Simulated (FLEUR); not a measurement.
## Collinear magnetic orders of CeSb with FLEUR

Aim: find out whether CeSb carries moments, and which collinear order costs least.

Method: PBE with U = 6.7 eV, J = 0.7 eV on Ce f; all-electron FLAPW, Dirac cores, scalar-relativistic bands, in FLEUR MaX-R8.1.

The database entry behind the starting cell differs from later determinations by our own check (about 0.3 % short), so it need not match the best structure at ambient conditions.

**1. The structure**

It takes space group Fm-3m (No. 225, cubic). The conventional cell has a = 6.399 Å, b = 6.399 Å, c = 6.399 Å, α = 90.00°, β = 90.00°, γ = 90.00°. Ce has 6 Sb at 3.20 Å nearest. Sb has 6 Ce at 3.20 Å nearest. Farther neighbours are not listed.

Coordinates:

```cif
data_structure
_symmetry_space_group_name_H-M 'Fm-3m'
_symmetry_Int_Tables_number 225
_cell_length_a 6.3990
_cell_length_b 6.3990
_cell_length_c 6.3990
_cell_angle_alpha 90.000
_cell_angle_beta 90.000
_cell_angle_gamma 90.000
_cell_volume 262.02
loop_
_atom_site_label
_atom_site_type_symbol
_atom_site_symmetry_multiplicity
_atom_site_Wyckoff_symbol
_atom_site_fract_x
_atom_site_fract_y
_atom_site_fract_z
_atom_site_occupancy
Ce1 Ce 4 a 0.00000 0.00000 0.00000 1
Sb1 Sb 4 b 0.50000 0.00000 0.00000 1
```

**2. Start 1: ferro +**

The parallel start is the test of whether parallel moments hold. The U counters the self-interaction that shrinks the moments of a localised shell.

The file n_mmp_mat seeds the f occupations with whole cubic orbitals by Hund's first rule, so that the U acts from the first pass. inpgen writes inp.xml from crystal.txt; cutoffs, mixing, functional, smearing and local orbitals are then set in the file. The k list default-1 (kpts.xml, not shown) is a Γ-centred 6×6×6 mesh; where the ranks do not divide the number of points, some are split in two of half the weight.

Contents of inp.xml:

```
<?xml version="1.0" encoding="UTF-8" standalone="no"?>
<fleurInput fleurInputVersion="0.39">
   <comment>
      CeSb
   </comment>
   <calculationSetup>
      <cutoffs Kmax="3.6" Gmax="10.8" GmaxXC="10.8" numbands="0"/>
      <scfLoop itmax="130" minDistance="0.0001" maxIterBroyd="15" imix="Anderson" alpha="0.05" precondParam="0.0" spinf="2.0" sdNocoIR="T"/>
      <coreElectrons ctail="T" frcor="F" kcrel="0" coretail_lmax="0"/>
      <xcFunctional name="pbe" relativisticCorrections="F"/>
      <magnetism jspins="2"/>
      <soc l_soc="F" theta="0.0" phi="0.0" spav="F"/>
      <expertModes spex="0" secvar="F"/>
      <geometryOptimization l_f="F" forcealpha="1.0" forcemix="BFGS" epsdisp="0.00001" epsforce="0.00001"/>
      <ldaU l_linMix="F" mixParam="0.05" spinf="1.0"/>
   </calculationSetup>
   <cell>
      <bzIntegration valenceElectrons="27.0" mode="hist" fermiSmearingEnergy="0.00293995">
         <kPointListSelection listName="default-1"/>
         <xi:include xmlns:xi="http://www.w3.org/2001/XInclude" href="kpts.xml"> </xi:include>
      </bzIntegration>
      <xi:include xmlns:xi="http://www.w3.org/2001/XInclude" href="sym.xml"> </xi:include>
      <bulkLattice scale="1.0">
         <bravaisMatrix>
            <row-1>    0.0000000000000000     6.0461787356576995     6.0461787356576995</row-1>
            <row-2>    6.0461787356576995     0.0000000000000000     6.0461787356576995</row-2>
            <row-3>    6.0461787356576995     6.0461787356576995     0.0000000000000000</row-3>
         </bravaisMatrix>
      </bulkLattice>
   </cell>
   <atomSpecies>
      <species name="Cerium (Ce1.000" element="Ce" atomicNumber="58">
         <mtSphere radius="2.8" gridPoints="925" logIncrement="0.014"/>
         <atomicCutoffs lmax="10" lnonsphr="8"/>
         <electronConfig flipSpins="F">
            <coreConfig>(1s1/2) (2s1/2) (2p1/2) (2p3/2) (3s1/2) (3p1/2) (3p3/2) (4s1/2) (3d3/2) (3d5/2) (4p1/2) (4p3/2) (4d3/2) (4d5/2)</coreConfig>
            <valenceConfig>(5s1/2) (5p1/2) (5p3/2) (6s1/2) (5d3/2) (5d5/2) (4f5/2) (4f7/2)</valenceConfig>
            <stateOccupation state="(5d3/2)" spinUp="0.2" spinDown="0.2"/>
            <stateOccupation state="(5d5/2)" spinUp="0.3" spinDown="0.3"/>
            <stateOccupation state="(4f5/2)" spinUp="0.4285714285714" spinDown="0.0"/>
            <stateOccupation state="(4f7/2)" spinUp="0.5714285714286" spinDown="0.0"/>
         </electronConfig>
         <energyParameters s="6" p="6" d="5" f="4"/>
         <ldaU l="3" U="6.7" J="0.7" l_amf="F"/>
         <lo type="SCLO" l="0" n="5" eDeriv="0"/>
         <lo type="SCLO" l="1" n="5" eDeriv="0"/>
      </species>
      <species name="Antimony (Sb)" element="Sb" atomicNumber="51">
         <mtSphere radius="2.8" gridPoints="925" logIncrement="0.014"/>
         <atomicCutoffs lmax="10" lnonsphr="8"/>
         <electronConfig flipSpins="F">
            <coreConfig>(1s1/2) (2s1/2) (2p1/2) (2p3/2) (3s1/2) (3p1/2) (3p3/2) (4s1/2) (3d3/2) (3d5/2) (4p1/2) (4p3/2)</coreConfig>
            <valenceConfig>(5s1/2) (4d3/2) (4d5/2) (5p1/2) (5p3/2)</valenceConfig>
            <stateOccupation state="(5p1/2)" spinUp="0.500000" spinDown="0.500000"/>
            <stateOccupation state="(5p3/2)" spinUp="1.000000" spinDown="1.000000"/>
         </electronConfig>
         <energyParameters s="5" p="5" d="5" f="4"/>
         <lo type="SCLO" l="2" n="4" eDeriv="0"/>
      </species>
   </atomSpecies>
   <atomGroups>
      <atomGroup species="Cerium (Ce1.000">
         <relPos label="                   1">.0000000000 .0000000000 .0000000000</relPos>
         <force calculate="T" relaxXYZ="TTT"/>
      </atomGroup>
      <atomGroup species="Antimony (Sb)">
         <relPos label="                   2">1.000/2.000 1.000/2.000 1.000/2.000</relPos>
         <force calculate="T" relaxXYZ="TTT"/>
      </atomGroup>
   </atomGroups>
   <output dos="F" band="F" slice="F">
      <bandDOS minEnergy="-.5*Htr" maxEnergy="0.5*Htr" sigma="0.015" storeEVData="T"/>
      <plotting iplot="0" polar="F">
         <plot TwoD="T" vec1="  1.0  0.0  0.0" vec2="  0.0  1.0  0.0" vec3="  0.0  0.0  1.0" zero="  0.0  0.0  0.0" file="plot"/>
      </plotting>
      <moessbauerParams electricFieldGradient="F" isomerShift="F" coreHyperfine="F" valenceHyperfine="F"/>
   </output>
</fleurInput>
```

Contents of crystal.txt:

```
CeSb
&input film=F cartesian=F /
0.00000000000  3.19950000000  3.19950000000
3.19950000000  0.00000000000  3.19950000000
3.19950000000  3.19950000000  0.00000000000
1.8897261246
1.0 1.0 1.0

2
58 0.00000000000  0.00000000000  0.00000000000 : 1.000
51 0.50000000000  0.50000000000  0.50000000000

&kpt div1=6 div2=6 div3=6 gamma=T /
```

On the command line:

```console
$ OMP_NUM_THREADS=1 inpgen -f crystal.txt > inpgen.log  # inp.xml is then edited as shown
$ OMP_NUM_THREADS=1 mpirun -n 4 fleur_MPI > fleur.log
```

Output:

```text
Welcome to FLEUR        (www.flapw.de)
      MaX-Release 8.1          (www.max-centre.eu)

 ========== k-point set info ==========
 Selected k-point list: default-1
 k-point list type: mesh
 6 x 6 x 6
 Number of k points: 16

 ------------Calculation Setup---------------------------
 Number of MPI-tasks      :            4
 Number of PE/node        :            4
 Number of OMP-threads    :            1
 k-points in parallel     :            4
 pe's per k-point         :            1
 No of k-point loops      :            4
 Eigenvalue solver        :       lapack
 Number of basis functions:          375
 Approximate size of matrices (H+S) per k-point:         0.002 GB
 --------------------------------------------------------
 Iteration:     1   Distance:      15.80904843 me/bohr^3
 Iteration:     2   Distance:      15.01466935 me/bohr^3
 Iteration:     3   Distance:       2.08545945 me/bohr^3
 Iteration:     4   Distance:       0.70257771 me/bohr^3
 Iteration:     5   Distance:       0.56518871 me/bohr^3
 Iteration:     6   Distance:       0.08768358 me/bohr^3
 Iteration:     7   Distance:       0.08139272 me/bohr^3
 Iteration:     8   Distance:       0.01786660 me/bohr^3
 Iteration:     9   Distance:       0.00804252 me/bohr^3
 Iteration:    10   Distance:       0.00287592 me/bohr^3
 Iteration:    11   Distance:       0.00145911 me/bohr^3
 Iteration:    12   Distance:       0.00070004 me/bohr^3
 Iteration:    13   Distance:       0.00040610 me/bohr^3
 Iteration:    14   Distance:       0.00009530 me/bohr^3

 ********************************************************************
 Run finished successfully
 Stop message:
   all done
 ********************************************************************

--- out.xml (last complete iteration) ---
<iteration numberForCurrentRun="   14" overallNumber="   14">
         [... left out ...]
         <bandgap value="0.0000000000" units="eV"/>
         <sumValenceSingleParticleEnergies value="-9.7847092981" units="Htr"/>
         <FermiEnergy value="0.2875801221" units="Htr"/>
         <valenceDensity>
            <mtCharges spin="1">
               <mtCharge atomType="1" total="5.3092640" s="1.0293660" p="2.8709567" d="0.3921746" f="1.0150113"/>
               <mtCharge atomType="2" total="6.8829195" s="0.7379251" p="1.1327459" d="5.0051434" f="0.0053561"/>
            </mtCharges>
            <mtCharges spin="2">
               <mtCharge atomType="1" total="4.3043295" s="1.0283409" p="2.8661552" d="0.3780851" f="0.0298858"/>
               <mtCharge atomType="2" total="6.8933141" s="0.7391885" p="1.1424541" d="5.0046469" f="0.0053256"/>
            </mtCharges>
            <spinDependentCharge spin="1" total="14.0117810" interstitial="1.8195975" mtSpheres="12.1921835"/>
            <spinDependentCharge spin="2" total="12.9882190" interstitial="1.7905754" mtSpheres="11.1976436"/>
            <totalCharge value="27.0000000000"/>
         </valenceDensity>
         [... left out ...]
         <allElectronCharges>
            <spinDependentCharge spin="1" total="55.0117810" interstitial="1.8198037" mtSpheres="53.1919773"/>
            <spinDependentCharge spin="2" total="53.9882190" interstitial="1.7907833" mtSpheres="52.1974357"/>
            <totalCharge value="108.9999999747"/>
         </allElectronCharges>
         <magneticMomentsInMTSpheres units="muBohr">
            <globalMagMoment atomType="1" vec="0.00000   0.00000   1.00494"/>
            <localMagMoment atomType="1" vec="0.00000   0.00000   1.00494"/>
            <globalMagMoment atomType="2" vec="0.00000   0.00000  -0.01039"/>
            <localMagMoment atomType="2" vec="0.00000   0.00000  -0.01039"/>
         </magneticMomentsInMTSpheres>
         <moessbauerParams unitsHFF="kG" unitsIS="e/bohr^3" unitsEFG="Htr/bohr^2">
         </moessbauerParams>
         <totalEnergy value="   -15349.0759560096" units="Htr">
            <sumOfEigenvalues value="    -9393.9280632008">
               <coreElectrons value="-9384.1433539028"/>
               <valenceElectrons value="-9.7847092981"/>
            </sumOfEigenvalues>
            <densityCoulombPotentialIntegral value="-25249.7179634873"/>
            <densityEffectivePotentialIntegral value="-25747.3563132328"/>
            <chargeDenXCDenIntegral value="-381.1259869690"/>
            <FockExchangeEnergyValence value="0.0000000000"/>
            <FockExchangeEnergyCore value="0.0000000000"/>
            <atomTypeDependentContributions atomType="1">
               <electronNucleiInteractionDifferentMTs value="10781.1189021446"/>
               <MadelungTerm value="-30.7740283846"/>
            </atomTypeDependentContributions>
            <atomTypeDependentContributions atomType="2">
               <electronNucleiInteractionDifferentMTs value="7865.7701196677"/>
               <MadelungTerm value="-18.9622572448"/>
            </atomTypeDependentContributions>
            <dftUCorrection value="-0.1060701126"/>
            <tkbTimesEntropy value="0.0003705296"/>
            <freeEnergy value="-15349.0763265391"/>
            <extrapolationTo0K value="-15349.0761412743"/>
         </totalEnergy>
         <ldaUDensityMatrix>
            <densityMatrixFor spin="1" atomType="1" uIndex="1" l="3" U="6.70000000" J="0.70000000">
               (+0.00686,+0.00000) (+0.00000,+0.00000) (+0.00000,+0.00000) (+0.00000,+0.00000) (+0.00329,+0.00000) (+0.00000,+0.00000) (+0.00000,+0.00000)
               (+0.00000,+0.00000) (+0.49079,+0.00000) (+0.00000,+0.00000) (+0.00000,+0.00000) (+0.00000,+0.00000) (-0.48818,+0.00000) (+0.00000,+0.00000)
               (+0.00000,+0.00000) (+0.00000,+0.00000) (+0.00516,+0.00000) (+0.00000,+0.00000) (+0.00000,+0.00000) (+0.00000,+0.00000) (+0.00329,+0.00000)
               (+0.00000,+0.00000) (+0.00000,+0.00000) (+0.00000,+0.00000) (+0.00940,+0.00000) (+0.00000,+0.00000) (+0.00000,+0.00000) (+0.00000,+0.00000)
               (+0.00329,+0.00000) (+0.00000,+0.00000) (+0.00000,+0.00000) (+0.00000,+0.00000) (+0.00516,+0.00000) (+0.00000,+0.00000) (+0.00000,+0.00000)
               (+0.00000,+0.00000) (-0.48818,+0.00000) (+0.00000,+0.00000) (+0.00000,+0.00000) (+0.00000,+0.00000) (+0.49079,+0.00000) (+0.00000,+0.00000)
               (+0.00000,+0.00000) (+0.00000,+0.00000) (+0.00329,+0.00000) (+0.00000,+0.00000) (+0.00000,+0.00000) (+0.00000,+0.00000) (+0.00686,+0.00000)
            </densityMatrixFor>
            <densityMatrixFor spin="2" atomType="1" uIndex="1" l="3" U="6.70000000" J="0.70000000">
               (+0.00548,+0.00000) (+0.00000,+0.00000) (+0.00000,+0.00000) (+0.00000,+0.00000) (+0.00212,+0.00000) (+0.00000,+0.00000) (+0.00000,+0.00000)
               (+0.00000,+0.00000) (+0.00151,+0.00000) (+0.00000,+0.00000) (+0.00000,+0.00000) (+0.00000,+0.00000) (+0.00123,+0.00000) (+0.00000,+0.00000)
               (+0.00000,+0.00000) (+0.00000,+0.00000) (+0.00439,+0.00000) (+0.00000,+0.00000) (+0.00000,+0.00000) (+0.00000,+0.00000) (+0.00212,+0.00000)
               (+0.00000,+0.00000) (+0.00000,+0.00000) (+0.00000,+0.00000) (+0.00712,+0.00000) (+0.00000,+0.00000) (+0.00000,+0.00000) (+0.00000,+0.00000)
               (+0.00212,+0.00000) (+0.00000,+0.00000) (+0.00000,+0.00000) (+0.00000,+0.00000) (+0.00439,+0.00000) (+0.00000,+0.00000) (+0.00000,+0.00000)
               (+0.00000,+0.00000) (+0.00123,+0.00000) (+0.00000,+0.00000) (+0.00000,+0.00000) (+0.00000,+0.00000) (+0.00151,+0.00000) (+0.00000,+0.00000)
               (+0.00000,+0.00000) (+0.00000,+0.00000) (+0.00212,+0.00000) (+0.00000,+0.00000) (+0.00000,+0.00000) (+0.00000,+0.00000) (+0.00548,+0.00000)
            </densityMatrixFor>
         </ldaUDensityMatrix>
         <ldaUDensityMatrixConvergence>
            <distance spin="1" distance="0.000001"/>
            <distance spin="2" distance="0.000000"/>
         </ldaUDensityMatrixConvergence>
         <densityConvergence units="me/bohr^3">
            <chargeDensity spin="1" distance="0.0000673828"/>
            <chargeDensity spin="2" distance="0.0000579801"/>
            <overallChargeDensity distance="0.0000819844"/>
            <spinDensity distance="0.0000953039"/>
         </densityConvergence>
      </iteration>
```

Elapsed: 9.7 s, on 4 MPI ranks of Intel Xeon 6975P-C (Granite Rapids), shared host; peak memory 0.28 GiB.

This step gave:

- free energy: -417669.6444 eV
- program's band gap on this mesh (in a metal only a level spacing): 0 eV
- magnetization: 1.024 μB
- final state: ferromagnetic
- largest moment: 1.005 μB

After 14 cycles the largest moment stands at 1.00 μB.

(Continued in part 2 of 3.)

[Logs and program files are shortened in this print: banners, set-up blocks, solver, clock and traceback lines can be left out without a mark of their own.]

[Logs are printed without paths, hosts, clocks, repeated set-up lines and the standing remarks that a program may print on its own settings, such as how far it seeks lower states.]

[Hosts, paths, dates, database ids (printed as entryN), source tags and the programs' standing remarks are cut or masked in the printed files.]

[Where a cell is said to come from a database of computed structures, the database is the Materials Project.]
